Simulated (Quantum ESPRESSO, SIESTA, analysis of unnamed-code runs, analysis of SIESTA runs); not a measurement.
# RbCl (Fm-3m):V_Cl, a ladder of methods on one cell (SIESTA), part 3 of 5

We place the charge-transition levels of V_Cl in RbCl (Fm-3m) with atom-centred orbitals, then repeat the energies at other levels of method to see what holds. Model: a cell of 72 host atoms with 1 Cl taken out.

SIESTA 5.4.2; SIESTA numerical-orbital DFT, PBEsol, DZP basis, PseudoDojo 0.4.1 potentials converted to PSML; charged supercells in a uniform background, point-charge correction with alignment at far sites.

So far. Step 2 (Band edges): The gap at this level is 4.64 eV.

## 3. Relaxing each charge state (continued)

Level of this step: SIESTA numerical-orbital DFT, PBEsol, DZP basis, PseudoDojo 0.4.1 potentials converted to PSML; relaxation of all atoms of a defect supercell (SIESTA).

Electrostatic potential energy in the ac plane at fractional y = 0.500, through the centre, with atoms of Cl within 0.45 Å of it. With pseudopotentials it is smooth inside the atoms' cores, unlike the true potential.

Ten even steps from '0' (-79 eV) to '9' (-1 eV), each cell a mean:
```
9999999999999999999999999999999999999999
9999988999999999998899999999999888999999
9999710159999999983004899999999500279999
9999973137999999998421699999999962148999
9999999999999999999999999999999999999999
9999999999999999999999999999999999999999
9999999999999999999999999999999999999999
9999988999999999999999999999999888999999
9999710159999999999999999999999500379999
9999973137999999999999999999999962148999
9999999999999999999999999999999999999999
9999999999999999999999999999999999999999
9999999999999999999999999999999999999999
9999988999999999998899999999999888999999
9999710169999999983004899999999500279999
9999973137999999998421699999999962148999
9999999999999999999999999999999999999999
9999999999999999999999999999999999999999
9999999999999999999999999999999999999999
9999988999999999998899999999999888999999
9999710159999999983004899999999500279999
9999973137999999998421699999999962148999
9999999999999999999999999999999999999999
9999999999999999999999999999999999999999
```
Columns run along a (14.1 Å; values clipped at the 3rd and 97th percentile), rows up along c (18.8 Å). Atoms in or near the plane, at fractional coordinates: Cl at (0.17, 0.13), Cl at (0.17, 0.38), Cl at (0.17, 0.63), Cl at (0.17, 0.88), Cl at (0.50, 0.13), Cl at (0.50, 0.38), Cl at (0.50, 0.88), Cl at (0.83, 0.12), Cl at (0.83, 0.38), Cl at (0.83, 0.63), Cl at (0.83, 0.87).

The states that were run, at one point at (¼, ¼, ¼), on 1 MPI rank of Arm Neoverse V1, shared host:

| charge | moment (μB) | outcome | structures computed | largest displacement of a host atom from its site (Å) | lowest empty less highest filled level (eV) |
| --- | --- | --- | --- | --- | --- |
| −1 | 0 | converged | 3 | 0.04 | 0.75 |
| +1 | 0 | converged | 7 | 0.23 | 4.30 |
| 0 | 1 | converged | 5 | 0.06 | 0.49 |

Against the host's sites the lattice moves most at charge +1 (0.23 Å); the smallest move among the states is 0.04 Å.

## 4. Corrections and levels

A charged cell interacts with its images and the background. The point-charge term, screened by the static dielectric constant, takes that out, and the potential far from the defect is aligned with the host's. Chemical potentials: Cl (Cl2 molecule) and Rb (bcc), run alike.

By state, in eV; the first energy still holds the atoms taken out or put in:

```
charge  moment (μB)  energy over the host, electrons at the valence top  point-charge term  potential shift at far sites  its spread  correction
    −1            0                                             453.575              0.275                         0.069       0.016       0.206
     0            1                                             449.114              0.000                             -           -       0.000
    +1            0                                             445.105              0.275                         0.036       0.037       0.311
```

Potentials at atomic sites for charge −1, some of the atoms; distances and the model charge refer to the site on which the defect was built:

```
atom  distance from that site (Å)  potential less the host's (eV)  point-charge model (eV)
Rb60                        3.287                           0.067                    0.285
Cl61                        4.708                           0.052                    0.079
Cl36                        4.725                           0.027                    0.049
Rb70                        5.736                           0.013                   -0.005
Cl67                        6.650                          -0.029                   -0.067
Rb19                        7.416                          -0.032                   -0.105
Rb25                        7.419                          -0.025                   -0.105
Rb48                        7.421                          -0.019                   -0.099
Cl65                        8.134                          -0.044                   -0.120
 Cl4                        8.135                          -0.021                   -0.082
Cl18                       10.496                          -0.059                   -0.141
```

Over the charge states the far sites scatter by a standard deviation of up to 0.04 eV about the model once its mean shift is taken off, which is the uncertainty of the alignment.

Limit set by the element alone; other compounds of these elements are not counted. Chemical potentials from the elements' reference states: Cl 0.00 eV, Rb -4.18 eV. Formation energy by charge state (Cl-rich; gap 4.64 eV):

```
charge  at valence top (eV)  at conduction bottom (eV)  correction included (eV)
    +1                 0.97                       5.61                      0.31
     0                 4.67                       4.67                      0.00
    −1                 9.33                       4.69                      0.21
```

Fermi level (eV), lowest formation energy (eV) and a bar from the least value:
```
     0.00       0.97 
     0.42       1.39 ###
     0.84       1.81 #######
     1.27       2.23 ##########
     1.69       2.66 ##############
     2.11       3.08 #################
     2.53       3.50 #####################
     2.96       3.93 ########################
     3.38       4.35 ###########################
     3.80       4.67 ##############################
     4.22       4.67 ##############################
     4.64       4.67 ##############################
```

Limit set by the element alone; other compounds of these elements are not counted. Chemical potentials from the elements' reference states: Rb 0.00 eV, Cl -4.18 eV. Formation energies (Rb-rich), with the Fermi level at the valence top and at the conduction bottom (gap 4.64 eV):

| charge | at valence top (eV) | at conduction bottom (eV) | correction included (eV) |
| --- | --- | --- | --- |
| +1 | -3.21 | 1.43 | 0.31 |
| 0 | 0.49 | 0.49 | 0.00 |
| −1 | 5.16 | 0.51 | 0.21 |

| Fermi level (eV) | lowest formation energy (eV) |
| --- | --- |
| 0.00 | -3.21 |
| 0.42 | -2.79 |
| 0.84 | -2.37 |
| 1.27 | -1.94 |
| 1.69 | -1.52 |
| 2.11 | -1.10 |
| 2.53 | -0.67 |
| 2.96 | -0.25 |
| 3.38 | 0.17 |
| 3.80 | 0.49 |
| 4.22 | 0.49 |
| 4.64 | 0.49 |

So at this level: (+1/0) at 3.70 eV (4.01 without the correction) and (0/−1) at 4.67 eV (4.46 without the correction), in a gap of 4.64 eV. (0/−1) lies outside the gap, so the charge beyond is not the lowest at any Fermi level in the gap, within the error of the correction.

## 5. SIESTA, PBEsol, DZP, mesh 300 Ry, energy shift 0.02 Ry, with orbitals at the vacancy, k = ¼

The orbitals' energy shift goes from 0.005 to 0.02 Ry on the same structures. A larger shift confines the orbitals more: the run is cheaper, and the tails that carry anions and vacancy electrons are cut.

defect.fdf reads:

```
SystemName                      Rb36Cl35
SystemLabel                     defect
NumberOfSpecies                 3
NumberOfAtoms                   72
%block ChemicalSpeciesLabel
  1   37 Rb
  2   17 Cl
  3  -17 Cl_ghost
%endblock ChemicalSpeciesLabel
LatticeConstant                 1.0 Ang
%block LatticeVectors
     0.000399000     9.958464000     9.958464000
     9.958464000     0.000399000     9.958464000
    13.277952000    13.277952000     0.000532000
%endblock LatticeVectors
AtomicCoordinatesFormat         Fractional
%block AtomicCoordinatesAndAtomicSpecies
    -0.000654270    -0.001026732     0.002254710  1
     0.167088410     0.167207811     0.124289150  2
     0.000592905     0.000854602     0.248221054  1
[... 35 atom lines left out ...]
     0.500348620     0.499793493     0.869873370  2
[... 5 atom lines left out ...]
     0.499977255     0.827046319     0.625035135  2
[... 1 atom line left out ...]
     0.499815569     0.833852252     0.874096694  2
[... 13 atom lines left out ...]
     0.826905081     0.499812318     0.625077052  2
[... 1 atom line left out ...]
     0.834071819     0.499878078     0.874006651  2
[... 5 atom lines left out ...]
     0.833707281     0.833542792     0.624377725  2
[... 2 atom lines left out ...]
     0.499999975     0.499999975     0.624999981  3
%endblock AtomicCoordinatesAndAtomicSpecies
%block kgrid.MonkhorstPack
    1   0   0  0.25
    0   1   0  0.25
    0   0   1  0.25
%endblock kgrid.MonkhorstPack
XC.Functional                   GGA
XC.Authors                      PBEsol
PAO.BasisSize                   DZP
PAO.EnergyShift                 0.02 Ry
Mesh.Cutoff                     300 Ry
NetCharge                       1.0
OccupationFunction              FD
ElectronicTemperature           0.01 eV
MaxSCFIterations                150
SCF.MustConverge                true
SCF.Mixer.Method                Pulay
SCF.Mixer.Weight                0.2
SCF.Mixer.History               10
SCF.DM.Tolerance                1.0e-4
SCF.H.Tolerance                 1.0e-3 eV
WriteForces                     true
Charge.Mulliken                 end
SaveRho                         true
SaveElectrostaticPotential      true
Charge.Hirshfeld                end
Charge.Voronoi                  end
```

Command:

```bash
$ OMP_NUM_THREADS=1 siesta defect.fdf > defect.out
```

Log:

```text
Version         : 5.4.2

                           ***********************
                           *  WELCOME TO SIESTA  *
                           ***********************

[...]
reinit: Reading from file defect.fdf

reinit: -----------------------------------------------------------------------
reinit: System Name: Rb36Cl35
reinit: -----------------------------------------------------------------------
reinit: System Label: defect
reinit: -----------------------------------------------------------------------

initatom: Reading input for the pseudopotentials and atomic orbitals ----------
Species number:   1 Atomic number:   37 Label: Rb
Species number:   2 Atomic number:   17 Label: Cl
Species number:   3 Atomic number:  -17 Label: Cl_ghost (floating PAOs)

[... pseudopotential checks and orbital generation ...]

prinput: Basis input

PAO.BasisType split

%block ChemicalSpeciesLabel
    1   37 Rb                      # Species index, atomic number, species label
    2   17 Cl                      # Species index, atomic number, species label
    3  -17 Cl_ghost                # Species index, atomic number, species label
%endblock ChemicalSpeciesLabel

%block PAO.Basis                 # Define Basis set
# WARNING: This information might be incomplete!
Rb                    4                    # Species label, number of l-shells
 n=4   0   1                         # n, l, Nzeta
   3.511
   1.000
 n=5   0   2                         # n, l, Nzeta
   9.279      7.378
   1.000      1.000
 n=4   1   1                         # n, l, Nzeta
   4.172
   1.000
 n=5   1   1                         # n, l, Nzeta
   9.279
   1.000
Cl                    2                    # Species label, number of l-shells
 n=3   0   2                         # n, l, Nzeta
[...]
(Free)E + p*V (eV/cell)   -42159.1550
Target enthalpy (eV/cell)   -42117.9802
[...]
siesta: Final energy (eV):
siesta:  Band Struct. =   -8161.263125
siesta:       Kinetic =   12593.909466
siesta:       Hartree =    8176.125547
siesta:         Exch. =  -10233.626286
siesta:         Corr. =    -912.655477
siesta:   Exch.-corr. =  -11146.281763
siesta:  Ion-electron =  -28179.368724
siesta:       Ion-ion =  -23562.364764
siesta:         Total =  -42117.980237
siesta:         Fermi =      -5.242369
[...]
siesta: Atomic forces (eV/Ang):
siesta:      1   -0.010279   -0.014016   -0.001743
siesta:      2   -0.005285   -0.003931    0.008766
siesta:      3    0.005805    0.011316    0.000823
[...]
siesta:     71    0.006420    0.005805   -0.010008
siesta:     72   -0.000466   -0.000699    0.000280
siesta: ----------------------------------------
siesta:    Tot    0.000906    0.000436   -0.000590
[...]
siesta: Stress tensor (static) (eV/Ang**3):
siesta:     0.015696    0.000048   -0.000182
siesta:     0.000048    0.015684   -0.000181
siesta:    -0.000182   -0.000181    0.015526
[...]
siesta: Cell volume =       2633.417418 Ang**3
[...]
siesta: Pressure (static):
siesta:                Solid            Molecule  Units
siesta:          -0.00017029         -0.00017109  Ry/Bohr**3
siesta:          -0.01563548         -0.01570896  eV/Ang**3
siesta:         -25.05080838        -25.16852075  kBar
[...]
mulliken: Qtot =      568.000

Mulliken Atomic Populations:
Atom #   charge [q] valence [e]  Species
     1    -0.035336    9.035336  Rb
     2     0.039057    6.960943  Cl
     3    -0.034862    9.034862  Rb
     4     0.042361    6.957639  Cl
     5    -0.007731    9.007731  Rb
     6     0.044560    6.955440  Cl
[...]
68     0.066279    8.933721  Rb
    69     0.044611    6.955389  Cl
    70    -0.041529    9.041529  Rb
    71     0.042333    6.957667  Cl
    72     7.017025   -0.017025  Cl_ghost
 Total     8.000000

[...]
Job completed
```

On the kept structures the largest force at this level is 0.07 eV/Å, so they are close to rest here too.

By state, in eV; the first energy still holds the atoms taken out or put in:

```csv
charge,moment (μB),"energy over the host, electrons at the valence top",point-charge term,potential shift at far sites,its spread,correction
−1,0,452.700,0.275,0.059,0.014,0.216
0,1,448.397,0.000,-,-,0.000
+1,0,444.563,0.275,0.029,0.039,0.303
```

Against the first level the gap goes from 4.64 to 4.54 eV, and the level that moves most, (+1/0), from 3.70 to 3.53 eV; counted from the conduction bottom it moves by 0.06 eV, so it follows the conduction band more closely, by this count alone (no common zero is set between the two levels of method).

## 6. SIESTA, PBEsol, DZP, mesh 300 Ry, energy shift 0.01 Ry, with orbitals at the vacancy, k = ¼

The orbitals' energy shift goes from 0.005 to 0.01 Ry on the same structures. A larger shift confines the orbitals more: the run is cheaper, and the tails that carry anions and vacancy electrons are cut.

Edit defect.fdf of step 5 so:

```diff
@@ -43,3 +43,3 @@
 PAO.BasisSize                   DZP
-PAO.EnergyShift                 0.02 Ry
+PAO.EnergyShift                 0.01 Ry
 Mesh.Cutoff                     300 Ry
```

Log:

```text
Version         : 5.4.2

                           ***********************
                           *  WELCOME TO SIESTA  *
                           ***********************

[...]
reinit: Reading from file defect.fdf

reinit: -----------------------------------------------------------------------
reinit: System Name: Rb36Cl35
reinit: -----------------------------------------------------------------------
reinit: System Label: defect
reinit: -----------------------------------------------------------------------

initatom: Reading input for the pseudopotentials and atomic orbitals ----------
Species number:   1 Atomic number:   37 Label: Rb
Species number:   2 Atomic number:   17 Label: Cl
Species number:   3 Atomic number:  -17 Label: Cl_ghost (floating PAOs)

[... pseudopotential checks and orbital generation ...]

prinput: Basis input

PAO.BasisType split

%block ChemicalSpeciesLabel
    1   37 Rb                      # Species index, atomic number, species label
    2   17 Cl                      # Species index, atomic number, species label
    3  -17 Cl_ghost                # Species index, atomic number, species label
%endblock ChemicalSpeciesLabel

%block PAO.Basis                 # Define Basis set
# WARNING: This information might be incomplete!
Rb                    4                    # Species label, number of l-shells
 n=4   0   1                         # n, l, Nzeta
   3.767
   1.000
 n=5   0   2                         # n, l, Nzeta
  10.276      7.969
   1.000      1.000
 n=4   1   1                         # n, l, Nzeta
   4.520
   1.000
 n=5   1   1                         # n, l, Nzeta
  10.276
   1.000
Cl                    2                    # Species label, number of l-shells
 n=3   0   2                         # n, l, Nzeta
[...]
1    0.016817    0.014652   -0.027547
     2   -0.006018   -0.004719    0.014518
     3   -0.020859   -0.016422    0.027327
[...]
71    0.002271    0.001450   -0.002661
    72   -0.000368   -0.000427    0.000084
   Tot   -0.001393   -0.001223    0.000101
   Max    0.035917
   Res    0.008451    sqrt( Sum f_i^2 / 3N )
   Max    0.035917    constrained
[...]
Stress tensor Voigt[x,y,z,yz,xz,xy] (kbar):        4.07        4.05        3.66       -0.21       -0.22        0.15
(Free)E + p*V (eV/cell)   -42165.2497
Target enthalpy (eV/cell)   -42158.7966
[...]
siesta: Final energy (eV):
siesta:  Band Struct. =   -8546.894852
siesta:       Kinetic =   12476.486042
siesta:       Hartree =    8103.924381
siesta:         Exch. =  -10211.515440
siesta:         Corr. =    -912.199534
siesta:   Exch.-corr. =  -11123.714974
siesta:  Ion-electron =  -28331.061146
siesta:       Ion-ion =  -23284.430948
siesta:         Total =  -42158.796645
siesta:         Fermi =      -3.340851
[...]
siesta: Stress tensor (static) (eV/Ang**3):
siesta:     0.002541    0.000095   -0.000134
siesta:     0.000095    0.002528   -0.000133
siesta:    -0.000134   -0.000133    0.002283
[...]
siesta: Cell volume =       2633.417418 Ang**3
[...]
siesta: Pressure (static):
siesta:                Solid            Molecule  Units
siesta:          -0.00002669         -0.00002608  Ry/Bohr**3
siesta:          -0.00245045         -0.00239487  eV/Ang**3
siesta:          -3.92604831         -3.83699685  kBar
[...]
mulliken: Qtot =      568.000

Mulliken Atomic Populations:
Atom #   charge [q] valence [e]  Species
     1     0.190553    8.809447  Rb
     2    -0.196432    7.196432  Cl
     3     0.190909    8.809091  Rb
     4    -0.194464    7.194464  Cl
     5     0.229824    8.770176  Rb
     6    -0.193100    7.193100  Cl
[...]
68     0.279275    8.720725  Rb
    69    -0.192910    7.192910  Cl
    70     0.173337    8.826663  Rb
    71    -0.194617    7.194617  Cl
    72     7.009132   -0.009132  Cl_ghost
 Total     8.000000

[...]
Job completed
```

On the kept structures the largest force at this level is 0.04 eV/Å, so they are close to rest here too.

By state, in eV; the first energy still holds the atoms taken out or put in:

```
charge  moment (μB)  energy over the host, electrons at the valence top  point-charge term  potential shift at far sites  its spread  correction
    −1            0                                             453.313              0.275                         0.065       0.015       0.210
     0            1                                             448.891              0.000                             -           -       0.000
    +1            0                                             444.948              0.275                         0.032       0.039       0.307
```

Against the first level the gap goes from 4.64 to 4.62 eV, and the level that moves most, (+1/0), from 3.70 to 3.64 eV.

[end of part 3 of 5]

[Logs are printed without paths, hosts, clocks, repeated set-up lines and the standing remarks that a program may print on its own settings, such as how far it seeks lower states.]

[Hosts, paths, dates, database ids (printed as entryN), source tags and the programs' standing remarks are cut or masked in the printed files.]

[For some hosts the program warned that the k-mesh of the response run may be too coarse for force constants and the static dielectric constant; such warnings are not shown here.]

[Charge tables in the logs are Mulliken or Hirshfeld populations, whose sizes and signs can differ; where basis functions stand at a vacancy, SIESTA counts their charge against the missing atom's valence.]

[In relaxation paths of CP2K, step 0 can be the structure after the first move, since the trajectory file begins there, and the last row can be the final structure solved once more.]

[This study's Quantum ESPRESSO runs used version 7.5.]
